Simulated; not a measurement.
# The substitutional impurity Cl_C in CaC2 (C2/c) at charge −1, part 3 of 3

Wanted: the geometry of Cl_C at charge −1 in CaC2 (C2/c), and the states that it brings. We take a cell of 48 host atoms with 1 C taken out and 1 Cl put in.

Plane-wave PAW DFT, PBEsol, LDA and r2SCAN; relaxation and single points of a defect supercell at fixed charge in a uniform background.

So far. Step 3 (Levels and charges at this geometry): Under PBEsol at the zone centre alone, the highest filled state is spread over 3 of 48 atoms, and the lowest empty one, 0.45 eV above it, is spread over 30 of 48 atoms. Step 5 (Single point, r2SCAN): Against step 4 (now r2SCAN and cutoff 500 eV), the gap on the k-mesh goes from 0.42 to 0.60 eV. The gap moves the expected way: in the generalised Kohn-Sham scheme the meta-GGA's τ-dependent potential widens gaps.

### 6. A variation

Level of this step: plane-wave DFT, PBEsol; single point of a charged defect supercell on the structure relaxed with PBEsol, settings changed.

The same structure is run with another model, to see what that does to the forces and levels; the change is named below.

The input, qm1.try0/input.yaml:

```yaml
crystal:
  lattice:
    - [-8.61654781, 4.08413079, 6.91167668]
    - [4.42274281, -4.08413079, 7.05344166]
    - [8.61654781, 4.08413079, -6.91167668]
  atoms:
    - { symbol: Ca, position: [0.04684779, 0.13058133, 0.42078019] }
    - { symbol: Ca, position: [0.03476295, 0.62173002, 0.9156876] }
[... 1 atom line left out ...]
    - { symbol: Ca, position: [0.29121619, 0.8743802, 0.41782282] }
[... 1 atom line left out ...]
    - { symbol: Ca, position: [0.51091216, 0.61015312, 0.39740785] }
[... 1 atom line left out ...]
    - { symbol: Ca, position: [0.83805528, 0.90174448, 0.96174628] }
[... 1 atom line left out ...]
    - { symbol: Ca, position: [0.20935032, 0.62492651, 0.57240488] }
    - { symbol: Ca, position: [0.4675513, 0.36936457, 0.58907344] }
[... 8 atom lines left out ...]
    - { symbol: Cl, position: [0.49998511, 0.68615761, 0.63089481] }
[... 7 atom lines left out ...]
    - { symbol: C, position: [0.39900503, 0.82737825, 0.28794175] }
    - { symbol: C, position: [0.6666547, 0.07767345, 0.80005497] }
[... 2 atom lines left out ...]
    - { symbol: C, position: [0.89830836, 0.82297175, 0.78670574] }
[... 11 atom lines left out ...]
    - { symbol: C, position: [0.26779465, 0.56748313, 0.38520682] }
[... 1 atom line left out ...]
    - { symbol: C, position: [0.54451375, 0.83589046, 0.93345952] }
[... 1 atom line left out ...]
    - { symbol: C, position: [0.79636487, 0.57433197, 0.92670579] }
  host:
    repeats: [1, 1, 1]
    atoms:
      - { symbol: Ca, position: [0.03900783, 0.125, 0.41400783] }
      - { symbol: Ca, position: [0.03900783, 0.625, 0.91400783] }
      # ... 46 more atoms of the perfect host
total_charge: -1
basis:
  ecutwfc: 420
  xc_grid: 2
hamiltonian:
  xc: pbesol
  dispersion: d3bj
kpoints:
  mp_grid: { grid: [1, 1, 1] }
scf:
  occupations: { method: fermi_dirac, width: 0.01 }
  max_iter: 100
output:
  forces: true
  eigenvalues: true
  charged_corrections:
    epsilon: [[3.83, 0.0, 0.14], [0.0, 4.3, 0.0], [0.14, 0.0, 4.2]]
    static_epsilon: [[9.28, 0.0, -0.37], [0.0, 8.72, 0.0], [-0.37, 0.0, 9.73]]
    defect_position: [0.4598, 0.670153, 0.569836]
```

Command:

```bash
dft run input.yaml --threads 2 --pin off --max-ram 3768MiB --backend cpu --events-out ev --progress --plain --runs-dir out
```

Numbers of over 12 decimals in the logs are rounded to 6 here.

The program printed:

```text
[...]
Crystal: 48 atoms, lattice volume = 746.129 Å³
Basis set: ecut = 420 eV, 14601 PW (Γ), exchange–correlation on 160×128×160 points (8 copies of the dense FFT grid, shifted against one another)
Bands: 194, of which v1, the nominal top of the filled ones, is band 146 counted from 1 (145 counted from 0)
Symmetry: 1 space group operations
[...]
k-points: 1
[...]
SCF iter   1: F=—  HF=-37405.880724 eV  |F-HF|=—  |Δ(HF+E_count)|=         —  Δρ=9.88e-3  dr2=9.45e-1  ethr=1.77e-3  ⟨swp⟩=6.0  Hψ=777  notcnv=0  defer=30
[...]
SCF iter   7: F=-37405.566781 eV  HF=-37405.566781 eV  |F-HF|=6.90e-9  |Δ(HF+E_count)|=   2.89e-7  Δρ=2.65e-6  dr2=5.74e-8  ethr=3.42e-11  ⟨swp⟩=16.0  Hψ=893  notcnv=0
SCF 1 converged in 7 iterations: F = -37405.566781 eV  dr2 = 5.74e-8
[...]
SCF converged after 7 iterations
Free energy (F): -37405.566781 eV
[...]
Internal energy: -37405.566781 eV  (E = F + TS)
E sigma→0 (E₀):  -37405.566781 eV
Fermi energy:    6.586336 eV
[...]
--- Forces (eV/Å), atoms counted from 1 ---
  atom   1  Ca    -0.00087216     0.00091432     0.00147205
  atom   2  Ca     0.00223586     0.00154507    -0.00007724
  [... 1 atom left out ...]
  atom   4  Ca    -0.00036864     0.00250211     0.00082639
  [... 1 atom left out ...]
  atom   6  Ca     0.00338108     0.00135134    -0.00193019
  [... 1 atom left out ...]
  atom   8  Ca     0.00247096     0.00510622     0.00104913
  [... 1 atom left out ...]
  atom  10  Ca    -0.00155149    -0.00086256     0.00468797
  atom  11  Ca    -0.00039115    -0.00007475    -0.00002125
  [... 8 atoms left out ...]
  atom  20  Cl     0.00130527     0.00550036     0.00281736
  [... 8 atoms left out ...]
  atom  29  C      0.00291572    -0.00215155     0.00035160
  [... 14 atoms left out ...]
  atom  44  C     -0.00097661    -0.00865357    -0.00662121
  [... 1 atom left out ...]
  atom  46  C     -0.00017005     0.00096982     0.00004988
  [... 1 atom left out ...]
  atom  48  C      0.00001326     0.00203079     0.00034472
  max |Σ_I F_I| component: 6.50e-5 eV/Å
[...]
--- Band table (eV) ---
[...]
```

Elapsed: 5.5 s, on 2 threads of Intel Xeon Platinum 8488C (Sapphire Rapids), shared host; peak memory 0.9 GiB; 10 s of CPU time.

The change under test: hamiltonian.dispersion = "d3bj". Keys that steer the run, such as step limits, occupations and the start, can differ too, as the input shows.

The dispersion term adds to the total energy, which moves by -8.32 eV. The largest force component is 0.009 eV/Å.

From the caveats of place-levels on the PBEsol run of this state at the zone centre alone, each cut to its opening words:

- charge −1: how wide its charge is, is not read beside other atoms or cores, and a band state would take no correction
- charge −1: its only k-point is the zone centre, where a defect's energies can be off by tenths of an eV or more
- charge −1: a band-filling correction moves a carrier to the host's band edge, which changes its energy by -0.015 eV

### 7. Summary of results

```yaml
charge: −1
total_moment: none, the run has no spin polarisation
energy_gained_in_the_first_finished_relaxation_of_this_state_as_set_up: 9.85 eV, from the randomly displaced start
largest_displacement_from_the_ideal_sites_pbesol: 0.41 Å
neighbours_of_cl20_pbesol: C 1.77, Ca 2.59, Ca 2.77, Ca 2.81, Ca 2.92, Ca 2.95 Å
move_of_cl20_off_its_site: 0.41 Å
highest_filled_state_at_the_first_k_point: spread over 3 of 48 atoms
lowest_empty_state_at_the_first_k_point: 0.45 eV above it, spread over 30 of 48 atoms
```

**Reading.** At charge −1 the cell relaxes by 9.85 eV from its start (a figure that depends in part on that start) in its first finished relaxation; after the last one (PBEsol) atoms stand up to 0.41 Å from the ideal sites; at the first k-point the highest filled state is spread over 3 of 48 atoms and the lowest empty one lies 0.45 eV above it. place-levels (PBEsol) holds charge −1 at 0 μB, and puts (0/−1) at 2.10 eV (with band filling) (no change of the lowest state) above the valence top, with a gap of 1.93 eV. The energy fell by 9.848 eV from the randomly displaced start; against the sites as typed, Cl20 ends farthest off, by 0.41 Å, once the mean shift is taken out. Under PBEsol at the zone centre alone, the place-levels run that reads this state adds a band-filling term of -0.02 eV, which it does where it finds carriers beyond a band edge of the host. Under LDA at the zone centre alone the largest force component on this structure is 0.38 eV/Å, so it isn't at rest in these settings. Under LDA at the zone centre alone, the place-levels run that reads this state adds a band-filling term of -0.04 eV, which it does where it finds carriers beyond a band edge of the host. Fixed occupations did not converge here, and a width of 0.01 eV did. Filled and empty levels lie under 1 eV apart, and no spin-polarised run was made, so a triplet could lie lower. Limits: sampling at the zone centre alone can move energies of charged and open-shell states by tenths of an eV or more in cells of this size; the images are only 8.2 Å apart; PBEsol makes the gap too small and tends to spread out bound carriers.

[Logs are printed without paths, hosts, clocks, repeated set-up lines and the standing remarks that a program may print on its own settings, such as how far it seeks lower states.]

[Hosts, paths, dates, database ids (printed as entryN), source tags and the programs' standing remarks are cut or masked in the printed files.]

[A defect's name tells the site on which it was built; relaxed atoms can leave that site.]

[For some hosts the program warned that the k-mesh of the response run may be too coarse for force constants and the static dielectric constant; such warnings are not shown here.]
